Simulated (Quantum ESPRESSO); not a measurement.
**CrAgS2: parallel and opposed starts**

Aim: find out which collinear order of CrAgS2 costs least.

Calculated with Quantum ESPRESSO 7.5; LDA with U = 3.5 eV on Cr d (ortho-atomic projectors); plane waves with GBRV 1.5 LDA potentials, no spin-orbit coupling.

The database entry behind the starting cell differs from later determinations by our own check (c about 0.3 % short), so it need not match the best structure at ambient conditions.

### 1. The structure

The structure is trigonal, space group R3m (No. 160). Conventional cell: a = 3.497 Å, b = 3.497 Å, c = 20.481 Å, α = 90.00°, β = 90.00°, γ = 120.00°. Cr has 6 S at 2.39 to 2.45 Å nearest. Nearest to Ag lie 4 S at 2.36 to 2.71 Å. S has 1 Ag at 2.36 Å and 3 Cr at 2.39 Å nearest. Nearest to S lie 3 Cr at 2.45 Å and 3 Ag at 2.71 Å. Farther neighbours and most contacts between anions are not listed.

The cell comes from the Crystallography Open Database.

### 2. Start 1: ferro +

The signs are those of the starting moments on the seeded atoms, the atoms that are given a moment.

File pw.in:

```
&CONTROL
  calculation = 'scf'
  prefix = 'pwscf'
  outdir = './tmp'
  pseudo_dir = './pseudo'
  disk_io = 'nowf'
/
&SYSTEM
  ibrav = 0
  nat = 4
  ntyp = 3
  ecutwfc = 40
  ecutrho = 280
  nbnd = 33
  occupations = 'smearing'
  smearing = 'fd'
  degauss = 0.00367493
  nspin = 2
  starting_magnetization(1) = 0.2143
  starting_magnetization(2) = 0
  starting_magnetization(3) = 0
/
&ELECTRONS
  conv_thr = 8d-09
  electron_maxstep = 150
  mixing_beta = 0.3
/
ATOMIC_SPECIES
Cr     51.9961 cr_lda_v1.5.uspp.F.UPF
Ag    107.8682 ag_lda_v1.4.uspp.F.UPF
S      32.0600 s_lda_v1.4.uspp.F.UPF
CELL_PARAMETERS angstrom
   1.7487000000    1.0096124157    6.8270000000
  -1.7487000000    1.0096124157    6.8270000000
   0.0000000000   -2.0192248315    6.8270000000
ATOMIC_POSITIONS crystal
Cr      0.0000000000    0.0000000000    0.0000000000
Ag      0.1560000000    0.1560000000    0.1560000000
S       0.2713000000    0.2713000000    0.2713000000
S       0.7341000000    0.7341000000    0.7341000000
K_POINTS automatic
6 6 6 0 0 0
HUBBARD {ortho-atomic}
U Cr-3d 3.5000
```

Command:

```console
> OMP_NUM_THREADS=1 mpirun -n 4 pw.x -nk 4 -in pw.in > pw.out
```

Output:

```text
Program PWSCF v.7.5 starts

     Message from routine setup:
     using ibrav=0 with symmetry is DISCOURAGED, use correct ibrav instead

     K-points division:     npool     =       4
     Subspace diagonalization in iterative solution of the eigenvalue problem:

     G-vector sticks info
     --------------------
     sticks:   dense  smooth     PW     G-vecs:    dense   smooth      PW
     Sum        1917    1101    361                38649    16617    3167

     Using Slab Decomposition

     bravais-lattice index     =            0
     lattice parameter (alat)  =      13.4536  a.u.
     unit-cell volume          =     488.0314 (a.u.)^3
     number of atoms/cell      =            4
     number of atomic types    =            3
     number of electrons       =        45.00
     number of Kohn-Sham states=           33
     kinetic-energy cutoff     =      40.0000  Ry
     charge density cutoff     =     280.0000  Ry
     scf convergence threshold =      8.0E-09
     mixing beta               =       0.3000
     number of iterations used =            8  plain     mixing
     Exchange-correlation=  SLA  PZ   NOGX NOGC
                           (   1   1   0   0   0   0   0)
     Hubbard projectors: ortho-atomic
     Hubbard parameters of DFT+U (Dudarev formulation) in eV:
     U(Cr-3d) =  3.5000

     Internal variables: lda_plus_u =T, lda_plus_u_kind = 0

     Internal variables: orbital_resolved =F, hub_pot_fix =F, apply_U = F

     celldm(1)=  13.453629  celldm(2)=   0.000000  celldm(3)=   0.000000
     celldm(4)=   0.000000  celldm(5)=   0.000000  celldm(6)=   0.000000

     crystal axes: (cart. coord. in units of alat)
               a(1) = (   0.245626   0.141812   0.958935 )
               a(2) = (  -0.245626   0.141812   0.958935 )
               a(3) = (   0.000000  -0.283625   0.958935 )

     reciprocal axes: (cart. coord. in units 2 pi/alat)
               b(1) = (  2.035613  1.175262  0.347608 )
               b(2) = ( -2.035613  1.175262  0.347608 )
               b(3) = ( -0.000000 -2.350524  0.347608 )

     PseudoPot. # 1 for Cr read from file:
     cr_lda_v1.5.uspp.F.UPF
     Pseudo is Ultrasoft + core correction, Zval = 14.0
     Generated by new atomic code, or converted to UPF format
     Using radial grid of  857 points,  6 beta functions with:
                l(1) =   0
                l(2) =   0
                l(3) =   1
                l(4) =   1
                l(5) =   2
                l(6) =   2
     Q(r) pseudized with  8 coefficients,  rinner =    0.950   0.950   0.950
                                                       0.950   0.950

     PseudoPot. # 2 for Ag read from file:
     ag_lda_v1.4.uspp.F.UPF
     Pseudo is Ultrasoft + core correction, Zval = 19.0
     Generated by new atomic code, or converted to UPF format
     Using radial grid of  887 points,  6 beta functions with:
                l(1) =   0
                l(2) =   0
                l(3) =   1
                l(4) =   1
                l(5) =   2
                l(6) =   2
     Q(r) pseudized with  6 coefficients,  rinner =    1.300   1.300   1.300
                                                       1.300   1.300

     PseudoPot. # 3 for S  read from file:
     s_lda_v1.4.uspp.F.UPF
     Pseudo is Ultrasoft + core correction, Zval =  6.0
     Generated by new atomic code, or converted to UPF format
     Using radial grid of  907 points,  6 beta functions with:
                l(1) =   0
                l(2) =   0
                l(3) =   1
                l(4) =   1
                l(5) =   2
                l(6) =   2
     Q(r) pseudized with  8 coefficients,  rinner =    1.300   1.300   1.300
                                                       1.300   1.300

     atomic species   valence    mass     pseudopotential
     Cr               14.00    51.99610     Cr( 1.00)
     Ag               19.00   107.86820     Ag( 1.00)
     S                 6.00    32.06000     S ( 1.00)

     Starting magnetic structure
     atomic species   magnetization
     Cr              0.214
     Ag              0.000
     S               0.000

      6 Sym. Ops. (no inversion) found

   Cartesian axes

     site n.     atom                  positions (alat units)
         1        Cr     tau(   1) = (   0.0000000   0.0000000   0.0000000  )
         2        Ag     tau(   2) = (  -0.0000000  -0.0000000   0.4487817  )
         3        S      tau(   3) = (   0.0000000  -0.0000000   0.7804775  )
         4        S      tau(   4) = (  -0.0000000  -0.0000000   2.1118633  )

     number of k points=    32  Fermi-Dirac smearing, width (Ry)=  0.0037
                       cart. coord. in units 2pi/alat
        k(    1) = (   0.0000000   0.0000000   0.0000000), wk =   0.0046296
        k(    2) = (  -0.0000000  -0.3917540   0.0579346), wk =   0.0277778
        k(    3) = (  -0.0000000  -0.7835079   0.1158692), wk =   0.0277778
        k(    4) = (   0.0000000   1.1752619  -0.1738039), wk =   0.0138889
        k(    5) = (  -0.3392689  -0.1958770   0.1158692), wk =   0.0277778
        [... 27 further k-points ...]

     Dense  grid:    38649 G-vectors     FFT dimensions: (  72,  72,  72)

     Smooth grid:    16617 G-vectors     FFT dimensions: (  60,  60,  60)

     Check: negative core charge=   -0.000003
     Generating pointlists ...
     new r_m :   0.1382 (alat units)  1.8597 (a.u.) for type    1
     new r_m :   0.1368 (alat units)  1.8408 (a.u.) for type    2
     new r_m :   0.1368 (alat units)  1.8408 (a.u.) for type    3

     Initial potential from superposition of free atoms

     starting charge      43.4999, renormalised to      45.0000

     negative rho (up, down):  3.959E-04 2.519E-04

     STARTING HUBBARD OCCUPATIONS:

     =================== HUBBARD OCCUPATIONS ===================
     ------------------------ ATOM    1 ------------------------
     Tr[ns(  1)] (up, down, total) =   3.40000  0.00000  3.40000
     Atomic magnetic moment for atom   1 =   3.40000
     [... lines left out ...]
     Number of occupied Hubbard levels =    3.4000

     Atomic wfc used for Hubbard projectors are orthogonalized

     Starting wfcs are   31 randomized atomic wfcs +    2 random wfcs

     Self-consistent Calculation

     iteration #  1     ecut=    40.00 Ry     beta= 0.30
     Davidson diagonalization with overlap
     ethr =  1.00E-02,  avg # of iterations =  5.5

     =================== HUBBARD OCCUPATIONS ===================
     ------------------------ ATOM    1 ------------------------
     Tr[ns(  1)] (up, down, total) =   4.82774  3.77103  8.59877
     Atomic magnetic moment for atom   1 =   1.05672
     [... lines left out ...]
     Number of occupied Hubbard levels =    8.5988

     negative rho (up, down):  6.740E-06 5.995E-05

     total energy              =    -496.55631160 Ry
     estimated scf accuracy    <      51.90092648 Ry

     total magnetization       =     0.95 Bohr mag/cell
     absolute magnetization    =     1.62 Bohr mag/cell

     iteration #  2     ecut=    40.00 Ry     beta= 0.30
     Davidson diagonalization with overlap
     ethr =  1.00E-02,  avg # of iterations =  4.4

     negative rho (up, down):  6.508E-05 1.238E-04

     total energy              =    -515.41615535 Ry
     estimated scf accuracy    <      95.71808849 Ry

     total magnetization       =     0.04 Bohr mag/cell
     absolute magnetization    =     0.12 Bohr mag/cell

     iteration #  3     ecut=    40.00 Ry     beta= 0.30
     Davidson diagonalization with overlap
     ethr =  1.00E-02,  avg # of iterations =  4.8

     negative rho (up, down):  1.070E-04 3.997E-04

     total energy              =    -519.08803207 Ry
     estimated scf accuracy    <      17.14420628 Ry

     total magnetization       =     0.19 Bohr mag/cell
     absolute magnetization    =     0.35 Bohr mag/cell

     [... further iterations left out ...]

     iteration # 15     ecut=    40.00 Ry     beta= 0.30
     Davidson diagonalization with overlap
     ethr =  2.27E-08,  avg # of iterations =  1.9

     negative rho (up, down):  0.000E+00 3.391E-03

     total energy              =    -519.33971546 Ry
     estimated scf accuracy    <       0.00000242 Ry

     total magnetization       =     3.00 Bohr mag/cell
     absolute magnetization    =     3.64 Bohr mag/cell

     iteration # 16     ecut=    40.00 Ry     beta= 0.30
     Davidson diagonalization with overlap
     ethr =  5.38E-09,  avg # of iterations =  2.4

     negative rho (up, down):  0.000E+00 3.391E-03

     total energy              =    -519.33971643 Ry
     estimated scf accuracy    <       0.00000025 Ry

     total magnetization       =     3.00 Bohr mag/cell
     absolute magnetization    =     3.64 Bohr mag/cell

     iteration # 17     ecut=    40.00 Ry     beta= 0.30
     Davidson diagonalization with overlap
     ethr =  5.62E-10,  avg # of iterations =  4.2

     negative rho (up, down):  0.000E+00 3.392E-03

     total energy              =    -519.33971656 Ry
     estimated scf accuracy    <       0.00000005 Ry

     total magnetization       =     3.00 Bohr mag/cell
     absolute magnetization    =     3.64 Bohr mag/cell

     iteration # 18     ecut=    40.00 Ry     beta= 0.30
     Davidson diagonalization with overlap
     ethr =  1.22E-10,  avg # of iterations =  2.3

     negative rho (up, down):  0.000E+00 3.392E-03

     Magnetic moment per site  (integrated on atomic sphere of radius R)
     atom   1 (R=0.138)  charge= 11.8534  magn=  2.9180
     atom   2 (R=0.137)  charge= 16.3934  magn= -0.0188
     atom   3 (R=0.137)  charge=  4.0183  magn= -0.1312
     atom   4 (R=0.137)  charge=  3.9880  magn= -0.0941

     End of self-consistent calculation

     =================== HUBBARD OCCUPATIONS ===================
     ------------------------ ATOM    1 ------------------------
     Tr[ns(  1)] (up, down, total) =   3.87313  0.55287  4.42600
     Atomic magnetic moment for atom   1 =   3.32026
     [... lines left out ...]
     Number of occupied Hubbard levels =    4.4260

     [... lines left out ...]
     the Fermi energy is    10.2270 ev

!    total energy              =    -519.33971658 Ry
     estimated scf accuracy    <          6.2E-09 Ry
     smearing contrib. (-TS)   =      -0.00000220 Ry
     internal energy E=F+TS    =    -519.33971438 Ry

     The total energy is F=E-TS. E is the sum of the following terms:
     one-electron contribution =    -284.34766309 Ry
     hartree contribution      =     158.33693046 Ry
     xc contribution           =     -67.74312344 Ry
     ewald contribution        =    -325.71938966 Ry
     Hubbard energy            =       0.13353134 Ry

     total magnetization       =     3.00 Bohr mag/cell
     absolute magnetization    =     3.64 Bohr mag/cell

     convergence has been achieved in  18 iterations

=------------------------------------------------------------------------------=
   JOB DONE.
=------------------------------------------------------------------------------=
```

Wall time 80 s (4 MPI ranks of Intel Xeon Platinum 8488C (Sapphire Rapids), shared host); peak memory 0.62 GiB; 5.3 min of CPU time.

Spin moment in the atom's sphere by atom:

| atom | spin moment in the atom's sphere (μB) |
| --- | --- |
| Cr1 | 2.92 |
| Ag2 | -0.02 |
| S3 | -0.13 |
| S4 | -0.09 |

Read from the output:

```yaml
smearing_term_ts: 2.99e-5 eV
magnetization: 3 μB
absolute_magnetization: 3.642 μB
final_state: ferromagnetic
```

(Part 1 of 2 ends here.)

[Logs and program files are shortened in this print: banners, set-up blocks, solver, clock and traceback lines can be left out without a mark of their own.]

[Logs are printed without paths, hosts, clocks, repeated set-up lines and the standing remarks that a program may print on its own settings, such as how far it seeks lower states.]

[Hosts, paths, dates, database ids (printed as entryN), source tags and the programs' standing remarks are cut or masked in the printed files.]

[Where a cell is said to come from a database of computed structures, the database is the Materials Project.]
